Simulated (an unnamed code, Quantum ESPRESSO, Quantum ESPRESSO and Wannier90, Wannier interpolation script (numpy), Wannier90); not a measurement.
# Berry curvature and Hall response of MnO

Wanted: a Wannier model of MnO with spin–orbit coupling, checked against the run, and its Hall response.

Calculated with Quantum ESPRESSO and Wannier90; PBE, plane waves, spinors with spin–orbit coupling; Wannier interpolation.

### Step 1. The structure

The structure is monoclinic, space group Cm (No. 8). The conventional cell has a = 5.943 Å, b = 3.434 Å, c = 3.440 Å, α = 90.00°, β = 125.23°, γ = 90.00°. Mn has 4 O at 2.10 Å nearest. O has 4 Mn at 2.10 Å nearest. Farther neighbours and most contacts between anions are not listed.

The cell is taken from the Materials Project. The cell comes from a database of computed structures and need not be a phase that has been made.

### Step 2. Self-consistent run

Without spin–orbit coupling the anomalous Hall conductivity of a collinear magnet vanishes, so the run uses two-component states. It also sets the energy scale for the windows of the Wannier step. With the coupling on, the direction of the moments lowers the symmetry and decides which components may be finite.

Starting order: parallel moments, majority spin along (-0.58, 0.00, 0.82).

Input file scf.in:

```
&control
  calculation = 'scf', prefix = 'w', outdir = './tmp', pseudo_dir = './pseudo'
/
&system
  ibrav = 0, nat = 2, ntyp = 2
  ecutwfc = 82
  occupations = 'smearing', smearing = 'fd', degauss = 0.003675
  nbnd = 31
  noncolin = .true., lspinorb = .true.
  starting_magnetization(1) = 0.450, angle1(1) = 35.2296, angle2(1) = 180.0000
/
&electrons
  conv_thr = 1e-09, mixing_beta = 0.2, mixing_mode = 'plain', electron_maxstep = 100
/
CELL_PARAMETERS angstrom
 2.97129352 -1.71698138 0.00000000
 2.97129352 1.71698138 0.00000000
 -1.98462875 0.00000000 2.81030925
ATOMIC_SPECIES
 Mn 1.0 Mn.upf
 O 1.0 O.upf
ATOMIC_POSITIONS crystal
 Mn 0.50019900 0.50019900 0.50066500
 O 0.74980250 0.74980250 0.24933600
K_POINTS automatic
 10 10 9 0 0 0
```

Command:

```
> OMP_NUM_THREADS=1 mpirun -n 2 pw.x -nk 2 -in scf.in > scf.out
```

The log of the run:

```text
[excerpt: banner, timings and solver notes left out]
Program PWSCF v.7.5 starts
     bravais-lattice index     =            0
     lattice parameter (alat)  =       6.4850  a.u.
     unit-cell volume          =     193.5048 (a.u.)^3
     number of atoms/cell      =            2
     number of atomic types    =            2
     number of electrons       =        21.00
     number of Kohn-Sham states=           31
     kinetic-energy cutoff     =      82.0000  Ry
     charge density cutoff     =     328.0000  Ry
     scf convergence threshold =      1.0E-09
     mixing beta               =       0.2000
     number of iterations used =            8  plain     mixing
     Exchange-correlation= PBE
                           (   1   4   3   4   0   0   0)
     Noncollinear calculation with spin-orbit
     celldm(1)=   6.484986  celldm(2)=   0.000000  celldm(3)=   0.000000
     celldm(4)=   0.000000  celldm(5)=   0.000000  celldm(6)=   0.000000
     crystal axes: (cart. coord. in units of alat)
               a(1) = (   0.865836  -0.500329   0.000000 )
               a(2) = (   0.865836   0.500329   0.000000 )
               a(3) = (  -0.578321   0.000000   0.818925 )
     reciprocal axes: (cart. coord. in units 2 pi/alat)
               b(1) = (  0.577477 -0.999343  0.407812 )
               b(2) = (  0.577477  0.999343  0.407812 )
               b(3) = ( -0.000000  0.000000  1.221114 )
     PseudoPot. # 1 for Mn read from file:
     ./pseudo/Mn.upf
     Pseudo is Norm-conserving + core correction, Zval = 15.0
     Generated using ONCVPSP code by D. R. Hamann
     PseudoPot. # 2 for O  read from file:
     ./pseudo/O.upf
     Pseudo is Norm-conserving + core correction, Zval =  6.0
     Generated using ONCVPSP code by D. R. Hamann
     atomic species   valence    mass     pseudopotential
     Mn               15.00     1.00000     Mn( 1.00)
     O                 6.00     1.00000     O ( 1.00)
      2 Sym. Ops. (no inversion) found
   Cartesian axes
     site n.     atom                  positions (alat units)
         1        Mn     tau(   1) = (   0.5766349  -0.0000000   0.4100069  )
         2        O      tau(   2) = (   1.1542150   0.0000000   0.2041874  )
     number of k points=   455  Fermi-Dirac smearing, width (Ry)=  0.0037
     Number of k-points >= 100: set verbosity='high' to print them.
     Dense  grid:    19549 G-vectors     FFT dimensions: (  40,  40,  40)
     Estimated max dynamical RAM per process >     583.09 MB
[... cut ...]
     estimated scf accuracy    <          7.0E-09 Ry
     total magnetization       =    -2.88     0.00     4.08 Bohr mag/cell
     absolute magnetization    =     5.00 Bohr mag/cell
     iteration # 13     ecut=    82.00 Ry     beta= 0.20
 ==============================================================================
     atom number    1 relative position :    0.5766  -0.0000   0.4100
     charge :    12.345142  (integrated on a sphere of radius 0.253)
     magnetization :         -2.327222   -0.000000    3.295429
     magnetization/charge:   -0.188513   -0.000000    0.266941
     polar coord.: r, theta, phi [deg] :     4.034329   35.229624 -180.000000
 ==============================================================================
 ==============================================================================
     atom number    2 relative position :    1.1542   0.0000   0.2042
     charge :     5.692875  (integrated on a sphere of radius 0.253)
     magnetization :         -0.120523    0.000000    0.170664
     magnetization/charge:   -0.021171    0.000000    0.029979
     polar coord.: r, theta, phi [deg] :     0.208931   35.229707  180.000000
 ==============================================================================
     End of self-consistent calculation
     Number of k-points >= 100: set verbosity='high' to print the bands.
     the Fermi energy is     9.3408 ev
!    total energy              =    -250.91076737 Ry
     estimated scf accuracy    <          2.9E-10 Ry
     smearing contrib. (-TS)   =      -0.00011098 Ry
     internal energy E=F+TS    =    -250.91065639 Ry
     The total energy is F=E-TS. E is the sum of the following terms:
     one-electron contribution =    -137.29970242 Ry
     hartree contribution      =      77.54451339 Ry
     xc contribution           =     -45.10223003 Ry
     ewald contribution        =    -146.05323733 Ry
     total magnetization       =    -2.88     0.00     4.08 Bohr mag/cell
     absolute magnetization    =     5.00 Bohr mag/cell
     convergence has been achieved in  13 iterations
     XML data file, charge density, pseudopotentials, collected wavefunctions
     Called by init_run:
     Called by electrons:
     Called by c_bands:
     Called by *egterg:
     Called by h_psi:
                                        0.00s GPU  (   10604 calls)
     General routines
     Parallel routines
=------------------------------------------------------------------------------=
   JOB DONE.
=------------------------------------------------------------------------------=
=------------------------------------------------------------------------------=
   JOB DONE.
=------------------------------------------------------------------------------=
```

Elapsed: 10 min, on 2 MPI ranks of Arm Neoverse V2, shared host.

Numbers from this step:

```
Fermi energy           : 9.341 eV
magnetization          : -2.88, 0, 4.08 μB
absolute magnetization : 5 μB
```

Spin moment in the sphere by atom:

```
atom  x (μB)  y (μB)  z (μB)  size
 Mn1   -2.33    0.00    3.30  4.03
  O2   -0.12    0.00    0.17  0.21
```

The run ends ferromagnetic, in the typed pattern.

### Step 3. States along a path

A path that lies mostly off the mesh serves as the test of the interpolation.

Input file bands.in:

```
&control
  calculation = 'bands', prefix = 'w', outdir = './tmp', pseudo_dir = './pseudo', verbosity = 'low'
/
&system
  ibrav = 0, nat = 2, ntyp = 2
  ecutwfc = 82
  occupations = 'smearing', smearing = 'fd', degauss = 0.003675
  nbnd = 31
  noncolin = .true., lspinorb = .true.
  starting_magnetization(1) = 0.450, angle1(1) = 35.2296, angle2(1) = 180.0000
/
&electrons
  conv_thr = 1e-09, mixing_beta = 0.2, mixing_mode = 'plain', electron_maxstep = 100, diago_full_acc = .true.
/
CELL_PARAMETERS angstrom
 2.97129352 -1.71698138 0.00000000
 2.97129352 1.71698138 0.00000000
 -1.98462875 0.00000000 2.81030925
ATOMIC_SPECIES
 Mn 1.0 Mn.upf
 O 1.0 O.upf
ATOMIC_POSITIONS crystal
 Mn 0.50019900 0.50019900 0.50066500
 O 0.74980250 0.74980250 0.24933600
K_POINTS crystal_b
6
 0.00000000 0.00000000 0.00000000 10
 -0.37511184 0.37511184 0.00000000 10
 -0.62488816 -0.37511184 0.00000000 10
 -0.50000000 -0.50000000 0.00000000 10
 0.00000000 0.00000000 0.00000000 10
 -0.50000000 -0.50000000 0.50000000 10
```

Command:

```
> OMP_NUM_THREADS=1 mpirun -n 2 pw.x -nk 2 -in bands.in > bands.out
```

The log of the run:

```text
[excerpt: banner, timings and solver notes left out]
[banner, memory and clock lines left out]
     bravais-lattice index     =            0
     lattice parameter (alat)  =       6.4850  a.u.
     unit-cell volume          =     193.5048 (a.u.)^3
     number of atoms/cell      =            2
     number of atomic types    =            2
     number of electrons       =        21.00
     number of Kohn-Sham states=           31
     kinetic-energy cutoff     =      82.0000  Ry
     charge density cutoff     =     328.0000  Ry
     Exchange-correlation= PBE
[...]
6.7295   6.7629   6.9178   8.5572   8.5925  11.0104  11.2709  11.2971
    12.2848  12.3242  12.9281  14.2107  14.7607  16.3636  20.6739
          k =-0.5775 0.0000 0.2027 (  2448 PWs)   bands (ev):
   -72.0701 -67.5591 -41.4813 -41.0839 -40.5782 -36.5542 -36.1566 -35.7893
    -9.4275  -9.0255   3.0092   3.7072   3.9580   3.9700   5.1760   5.1893
     6.7441   6.7764   6.8616   8.5274   8.5635  10.9769  11.2949  11.3221
    12.2471  12.2875  13.2202  14.4001  14.4681  16.1781  20.6441
     XML data file, pseudopotentials, collected wavefunctions
                                        0.00s GPU  (     902 calls)
                                        0.00s GPU  (     902 calls)
```

It took 36 s on 2 MPI ranks.

### Step 4. Non-self-consistent run

This interface needs every point of a uniform mesh, without symmetry, and many empty states for the outer window.

Input file nscf.in:

```
&control
  calculation = 'nscf', prefix = 'w', outdir = './tmp', pseudo_dir = './pseudo', verbosity = 'low'
/
&system
  ibrav = 0, nat = 2, ntyp = 2
  ecutwfc = 82
  occupations = 'smearing', smearing = 'fd', degauss = 0.003675
  nbnd = 40
  noncolin = .true., lspinorb = .true.
  starting_magnetization(1) = 0.450, angle1(1) = 35.2296, angle2(1) = 180.0000
  nosym = .true., noinv = .true.
/
&electrons
  conv_thr = 1e-09, mixing_beta = 0.2, mixing_mode = 'plain', electron_maxstep = 100, diago_full_acc = .true.
/
CELL_PARAMETERS angstrom
 2.97129352 -1.71698138 0.00000000
 2.97129352 1.71698138 0.00000000
 -1.98462875 0.00000000 2.81030925
ATOMIC_SPECIES
 Mn 1.0 Mn.upf
 O 1.0 O.upf
ATOMIC_POSITIONS crystal
 Mn 0.50019900 0.50019900 0.50066500
 O 0.74980250 0.74980250 0.24933600
K_POINTS crystal
125
 0.0000000000 0.0000000000 0.0000000000 0.00800000
 0.0000000000 0.0000000000 0.2000000000 0.00800000
 0.0000000000 0.0000000000 0.4000000000 0.00800000
 ... (the rest of the uniform mesh)
```

Command:

```
> OMP_NUM_THREADS=1 mpirun -n 2 pw.x -nk 2 -in nscf.in > nscf.out
```

The log of the run:

```text
[excerpt: banner, timings and solver notes left out]
[banner, memory and clock lines left out]
     bravais-lattice index     =            0
     lattice parameter (alat)  =       6.4850  a.u.
     unit-cell volume          =     193.5048 (a.u.)^3
     number of atoms/cell      =            2
     number of atomic types    =            2
     number of electrons       =        21.00
     number of Kohn-Sham states=           40
     kinetic-energy cutoff     =      82.0000  Ry
     charge density cutoff     =     328.0000  Ry
[...]
new r_m :   0.2529 (alat units)  1.6398 (a.u.) for type    2
     The potential is recalculated from file :
     ./tmp/w.save/charge-density
     Starting wfcs are   28 randomized atomic wfcs +   12 random wfcs
     Band Structure Calculation
     End of band structure calculation
     Number of k-points >= 100: set verbosity='high' to print the bands.
     the Fermi energy is     9.3470 ev
     (compare with:     9.3408 eV, computed in scf)
     XML data file, pseudopotentials, collected wavefunctions
                                        0.00s GPU  (    2143 calls)
                                        0.00s GPU  (    2143 calls)
```

Run time: 1.9 min. Hardware: 2 MPI ranks; 3.8 min of CPU time.

### Step 5. The interface to Wannier90

Overlaps between neighbouring points give spreads and the position operator; the spin matrices serve the spin current.

Input file pw2wan.in:

```
&inputpp
  outdir = './tmp', prefix = 'w', seedname = 'w'
  write_mmn = .true., write_amn = .true., write_spn = .true., spn_formatted = .true.
/
```

Command:

```
> OMP_NUM_THREADS=1 mpirun -n 2 pw2wannier90.x -in pw2wan.in > pw2wannier90.out
```

The log of the run:

```text
[excerpt: banner, timings and solver notes left out]
[banner, memory and clock lines left out]
     Reading nscf_save data
     ./tmp/w.save/
     IMPORTANT: XC functional enforced from input :
     Exchange-correlation= PBE
                           (   1   4   3   4   0   0   0)
     Any further DFT definition will be discarded
     Please, verify this is what you really want
     Reading collected, re-writing distributed wavefunctions
      Spin CASE ( non-collinear )
  Wannier mode is: standalone
  -----------------
  *** Reading nnkp
  -----------------
[...]
0.576634   -0.000000    0.410011  2  1  1    1.000000
[... cut ...]
  *** Compute  A projections
  Number of local k points =      125
  AMN calculated
  ---------------
  *** Compute  M
  ---------------
  Number of local k points =      125
  MMN calculated
  ------------------
  *** Compute  Spin
  ------------------
  Number of local k points =      125
  SPIN calculated
  *** Orbital terms are not computed
  *** SHC terms are not computed
  ----------------
  *** Write bands
  ----------------
  *** Plot info is not printed
  *** Parity info is not printed
  ------------
  *** Stop pp
  ------------
     Internal routines:
     Internal routines:
```

The job ended after 45 s (2 MPI ranks; 89 s of CPU time).

### Step 6. Wannier90

The subspace is chosen for smoothness across the zone with the frozen states kept; with no localisation steps the functions are the projections of the trial orbitals on that subspace.

Input file w.win:

```
num_wann = 20
num_bands = 32
exclude_bands = 1-8
dis_win_max = 26.76
dis_froz_max = 12.34
dis_num_iter = 100
dis_conv_tol = 1e-7
dis_mix_ratio = 0.8
num_iter = 0
conv_tol = 1e-6
conv_window = 4
num_print_cycles = 50
guiding_centres = true
spinors = true
spn_formatted = true
write_u_matrices = true
begin projections
f=0.500199,0.500199,0.500665:s;d
f=0.749803,0.749803,0.249336:s;p
end projections
begin unit_cell_cart
ang
 2.97129352 -1.71698138 0.00000000
 2.97129352 1.71698138 0.00000000
 -1.98462875 0.00000000 2.81030925
end unit_cell_cart
begin atoms_frac
Mn 0.50019900 0.50019900 0.50066500
O 0.74980250 0.74980250 0.24933600
end atoms_frac
mp_grid = 5 5 5
begin kpoints
 0.0000000000 0.0000000000 0.0000000000
 0.0000000000 0.0000000000 0.2000000000
 0.0000000000 0.0000000000 0.4000000000
 ... (the rest of the uniform mesh)
end kpoints
```

Command:

```
> OMP_NUM_THREADS=1 mpirun -n 2 wannier90.x w > wannier90.out
```

The log of the run:

```text
[excerpt: banners, tables of k-points and intermediate centres left out]
                                    SYSTEM
                                    ------
                              Lattice Vectors (Ang)
                    a_1     2.971294  -1.716981   0.000000
                    a_2     2.971294   1.716981   0.000000
                    a_3    -1.984629   0.000000   2.810309
                   Unit Cell Volume:      28.67446  (Ang^3)
                        Reciprocal-Space Vectors (Ang^-1)
                    b_1     1.057315  -1.829719   0.746671
                    b_2     1.057315   1.829719   0.746671
                    b_3    -0.000000   0.000000   2.235763
 *----------------------------------------------------------------------------*
 |   Site       Fractional Coordinate          Cartesian Coordinate (Ang)     |
 +----------------------------------------------------------------------------+
 | mn   1   0.50020   0.50020   0.50067   |    1.97884   0.00000   1.40702    |
 | o    1   0.74980   0.74980   0.24934   |    3.96093  -0.00000   0.70071    |
 *----------------------------------------------------------------------------*
                                ------------
                                K-POINT GRID
[... cut ...]
  WF centre and spread    2  (  1.090228,  0.000000,  2.020379 )     3.58753605
  WF centre and spread    3  (  1.977705, -0.000000,  1.355565 )     0.59971146
  WF centre and spread    4  (  1.972159,  0.000000,  1.334894 )     0.73814706
  WF centre and spread    5  (  1.977776,  0.000000,  1.428900 )     0.58508995
  WF centre and spread    6  (  1.978914,  0.000000,  1.441189 )     0.72959477
  WF centre and spread    7  (  1.980222,  0.000000,  1.428822 )     0.59092167
  WF centre and spread    8  (  1.975167,  0.000000,  1.449115 )     0.74555058
  WF centre and spread    9  (  1.944092, -0.000000,  1.410842 )     0.60010378
  WF centre and spread   10  (  1.927203, -0.000000,  1.412189 )     0.76305489
  WF centre and spread   11  (  2.012503, -0.000000,  1.410393 )     0.59930442
  WF centre and spread   12  (  2.024079,  0.000000,  1.405355 )     0.72659900
  WF centre and spread   13  (  3.961219,  0.000000,  0.701843 )     0.62793459
  WF centre and spread   14  (  3.957936,  0.000000,  0.703123 )     0.64636772
  WF centre and spread   15  (  3.962304,  0.000000,  0.695455 )     0.82553849
  WF centre and spread   16  (  3.966292,  0.000000,  0.688934 )     0.78082966
  WF centre and spread   17  (  3.931228,  0.000000,  0.710497 )     0.95281278
  WF centre and spread   18  (  3.914408,  0.000000,  0.730918 )     1.00253979
  WF centre and spread   19  (  3.994757,  0.000000,  0.712750 )     0.99700164
  WF centre and spread   20  (  3.984099,  0.000000,  0.698224 )     0.82949658
  Sum of centres and spreads ( 54.715542,  0.000001, 23.857396 )    21.48963533
         Spreads (Ang^2)       Omega I      =    14.284051346
        ================       Omega D      =     1.844751547
                               Omega OD     =     5.360832436
    Final Spread (Ang^2)       Omega Total  =    21.489635329
 Writing checkpoint file w.chk... done
 *---------------------------------------------------------------------------*
 |                               PLOTTING                                    |
 *---------------------------------------------------------------------------*
 *===========================================================================*
 *===========================================================================*
 All done: wannier90 exiting
```

Wannier90's subspace iteration was stopped at its cap, which is common practice; the check of the interpolation is the first test of the model.

This step gave:

| Quantity | Value |
| --- | --- |
| gauge-invariant spread | 14.28 Å² |
| diagonal spread | 1.845 Å² |
| off-diagonal spread | 5.361 Å² |
| total spread | 21.49 Å² |

(Part 1 of 3 ends here.)

[Logs and program files are shortened in this print: banners, set-up blocks, solver, clock and traceback lines can be left out without a mark of their own.]

[Logs are printed without paths, hosts, clocks, repeated set-up lines and the standing remarks that a program may print on its own settings, such as how far it seeks lower states.]

[Hosts, paths, dates, database ids (printed as entryN), source tags and the programs' standing remarks are cut or masked in the printed files.]

[Where a cell is said to come from a database of computed structures, the database is the Materials Project.]

[Lattice constants of own cells that a recipe calls measured were typed without a cited source.]
